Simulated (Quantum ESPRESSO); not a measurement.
# Tuning a hybrid functional on BN

Aim: the gap of BN for a series of mixing parameters, and the slope.

Main program and level: Quantum ESPRESSO 7.5; DFT PBE, scalar-relativistic, plane waves, PseudoDojo norm-conserving pseudopotentials, table sr-pbe-0.4.1-standard, in the first sound run; inputs show where later runs differ.

Most raw output is cut from this account.

## Step 1: The structure

The structure is cubic, space group F-43m (No. 216). The conventional cell has a = 3.626 Å, b = 3.626 Å, c = 3.626 Å, α = 90.00°, β = 90.00°, γ = 90.00°. Nearest to B lie 4 N at 1.57 Å. Nearest to N lie 4 B at 1.57 Å. Farther neighbours and most contacts between anions are not listed.

## Step 2: Ground state

The semilocal ground state, on a finer mesh, as the point of departure.

scf.in

```
&control
   calculation = 'scf'
   prefix = 'x'
   outdir = './tmp'
   pseudo_dir = './pseudo'
   tprnfor = .true.
   tstress = .true.
/
&system
   ibrav = 0
   nat = 2
   ntyp = 2
   ecutwfc = 84.0
   occupations = 'fixed'
   nbnd = 6
/
&electrons
   conv_thr = 1.0d-12
   mixing_beta = 0.7
   electron_maxstep = 100
/
ATOMIC_SPECIES
 B      10.8100  B.upf
 N      14.0070  N.upf
CELL_PARAMETERS angstrom
     0.000000000    1.813001000    1.813001000
     1.813001000    0.000000000    1.813001000
     1.813001000    1.813001000    0.000000000
ATOMIC_POSITIONS crystal
 B      0.000000000   0.000000000   0.000000000
 N      0.250000000   0.250000000   0.250000000
K_POINTS automatic
 12 12 12 0 0 0
```

The run is started by

```sh
$ OMP_NUM_THREADS=1 mpirun -n 4 pw.x -nk 4 -in scf.in > scf.out
```

It took 3.6 s on 4 MPI ranks of Arm Neoverse V1, shared host; peak memory 0.08 GiB.

This step gave:

```yaml
free_energy: -364.7089 eV
energy_per_atom: -182.3545 eV
volume_per_atom: 5.959 Å³
pressure: -0.798 GPa
gap_on_the_ground_state_mesh: 4.522 eV
```

At this level the gap is 4.52 eV on the k-mesh of the self-consistent run, which can miss the band edges.

## Step 3: Hybrid run, α = 0.01

A share α of the semilocal exchange (in the screened form, of its short-range part) is replaced by exact exchange; cell, mesh and files are the same in all hybrid runs, which are listed by α.

This step: DFT HSE-type hybrid, scalar-relativistic, plane waves, PseudoDojo norm-conserving pseudopotentials, table sr-pbe-0.4.1-standard (Quantum ESPRESSO 7.5).

Edit scf.in of step 2 so:

```diff
@@ -5,4 +5,4 @@
    pseudo_dir = './pseudo'
-   tprnfor = .true.
-   tstress = .true.
+   tprnfor = .false.
+   tstress = .false.
 /
@@ -13,7 +13,13 @@
    ecutwfc = 84.0
+   input_dft = 'hse'
    occupations = 'fixed'
    nbnd = 6
+   nqx1 = 4
+   nqx2 = 4
+   nqx3 = 4
+   ecutfock = 126
+   exx_fraction = 0.01
 /
 &electrons
-   conv_thr = 1.0d-12
+   conv_thr = 1.0d-08
    mixing_beta = 0.7
@@ -32,2 +38,2 @@
 K_POINTS automatic
- 12 12 12 0 0 0
+ 8 8 8 0 0 0
```

The job ended after 13 s (4 MPI ranks; peak memory 0.32 GiB).

Numbers from this step:

* free energy: -364.5550 eV
* energy per atom: -182.2775 eV
* gap on the mesh of this run: 4.573 eV

At α = 0.01 the gap is 4.573 eV.

## Step 4: Hybrid run, α = 0.05

Against step 3, at the same geometry, the exact exchange changes.

Edit scf.in of step 3 so:

```diff
@@ -20,3 +20,3 @@
    ecutfock = 126
-   exx_fraction = 0.01
+   exx_fraction = 0.05
 /
```

It took 13 s on 4 MPI ranks; peak memory 0.32 GiB.

At α = 0.05 the gap is 4.774 eV, +201 meV from α = 0.01.

## Step 5: Hybrid run, α = 0.1

The geometry of step 4 again, with the exact exchange changed.

Edit scf.in of step 4 so:

```diff
@@ -20,3 +20,3 @@
    ecutfock = 126
-   exx_fraction = 0.05
+   exx_fraction = 0.1
 /
```

Wall time 17 s (4 MPI ranks); peak memory 0.32 GiB; 67 s of CPU time.

At α = 0.1 the gap is 5.028 eV, +254 meV from α = 0.05.

## Step 6: Hybrid run, α = 0.15

The geometry of step 5 again, with the exact exchange changed.

Edit scf.in of step 5 so:

```diff
@@ -20,3 +20,3 @@
    ecutfock = 126
-   exx_fraction = 0.1
+   exx_fraction = 0.15
 /
```

Run time: 17 s. Hardware: 4 MPI ranks; peak memory 0.32 GiB.

At α = 0.15 the gap is 5.284 eV, +256 meV from α = 0.1.

## Step 7: Hybrid run, α = 0.2

Against step 6, at the same geometry, the exact exchange changes.

Edit scf.in of step 6 so:

```diff
@@ -20,3 +20,3 @@
    ecutfock = 126
-   exx_fraction = 0.15
+   exx_fraction = 0.2
 /
```

Elapsed: 17 s, on 4 MPI ranks; peak memory 0.32 GiB; 67 s of CPU time.

At α = 0.2 the gap is 5.543 eV, +259 meV from α = 0.15.

## Step 8: Hybrid run, α = 0.25

Against step 7, at the same geometry, the exact exchange changes.

Edit scf.in of step 7 so:

```diff
@@ -20,3 +20,3 @@
    ecutfock = 126
-   exx_fraction = 0.2
+   exx_fraction = 0.25
 /
```

The job ended after 21 s (4 MPI ranks; peak memory 0.32 GiB; 82 s of CPU time).

At α = 0.25 the gap is 5.804 eV, +261 meV from α = 0.2.

## Step 9: Hybrid run, α = 0.3

The geometry of step 8 again, with the exact exchange changed.

Edit scf.in of step 8 so:

```diff
@@ -20,3 +20,3 @@
    ecutfock = 126
-   exx_fraction = 0.25
+   exx_fraction = 0.3
 /
```

Elapsed: 21 s, on 4 MPI ranks; peak memory 0.32 GiB; 83 s of CPU time.

At α = 0.3 the gap is 6.067 eV, +263 meV from α = 0.25.

## Step 10: Hybrid run, α = 0.35

The geometry of step 9 again, with the exact exchange changed.

Edit scf.in of step 9 so:

```diff
@@ -20,3 +20,3 @@
    ecutfock = 126
-   exx_fraction = 0.3
+   exx_fraction = 0.35
 /
```

The job ended after 21 s (4 MPI ranks; peak memory 0.32 GiB; 83 s of CPU time).

At α = 0.35 the gap is 6.332 eV, +265 meV from α = 0.3.

## Step 11: Hybrid run, α = 0.4

Against step 10, at the same geometry, the exact exchange changes.

Edit scf.in of step 10 so:

```diff
@@ -20,3 +20,3 @@
    ecutfock = 126
-   exx_fraction = 0.35
+   exx_fraction = 0.4
 /
```

Elapsed: 24 s, on 4 MPI ranks; peak memory 0.32 GiB; 97 s of CPU time.

At α = 0.4 the gap is 6.599 eV, +267 meV from α = 0.35.

## Step 12: Hybrid run, α = 0.45

The geometry of step 11 again, with the exact exchange changed.

Edit scf.in of step 11 so:

```diff
@@ -20,3 +20,3 @@
    ecutfock = 126
-   exx_fraction = 0.4
+   exx_fraction = 0.45
 /
```

Wall time 24 s (4 MPI ranks); peak memory 0.32 GiB; 97 s of CPU time.

At α = 0.45 the gap is 6.868 eV, +269 meV from α = 0.4.

## Step 13: Summary of results

| Item | Value |
| --- | --- |
| α = 0.01 | gap 4.573 eV |
| α = 0.05 | gap 4.774 eV |
| α = 0.1 | gap 5.028 eV |
| α = 0.15 | gap 5.284 eV |
| α = 0.2 | gap 5.543 eV |
| α = 0.25 | gap 5.804 eV |
| α = 0.3 | gap 6.067 eV |
| α = 0.35 | gap 6.332 eV |
| α = 0.4 | gap 6.599 eV |
| α = 0.45 | gap 6.868 eV |

**Reading.** The gap grows almost linearly with the share α of exact exchange: E_g = 4.51 eV + 5.22 eV · α, with a largest miss of 12 meV. The exchange is screened beyond 1/ω with ω = 0.106 per bohr, so only its short-range part is mixed in. The gap is read on the 8×8×8 mesh, with exchange summed on 4×4×4 points; an extremum off the mesh would lower it, and a coarse exchange sum shifts gap and slope. Total energies of these runs are not comparable with the semilocal one. The pseudopotentials and their core corrections were made with PBE.

[Launcher and loader lines and one remark on files are left out of these logs.]

[Logs are printed without paths, hosts, clocks, repeated set-up lines and the standing remarks that a program may print on its own settings, such as how far it seeks lower states.]

[Hosts, paths, dates, database ids (printed as entryN), source tags and the programs' standing remarks are cut or masked in the printed files.]
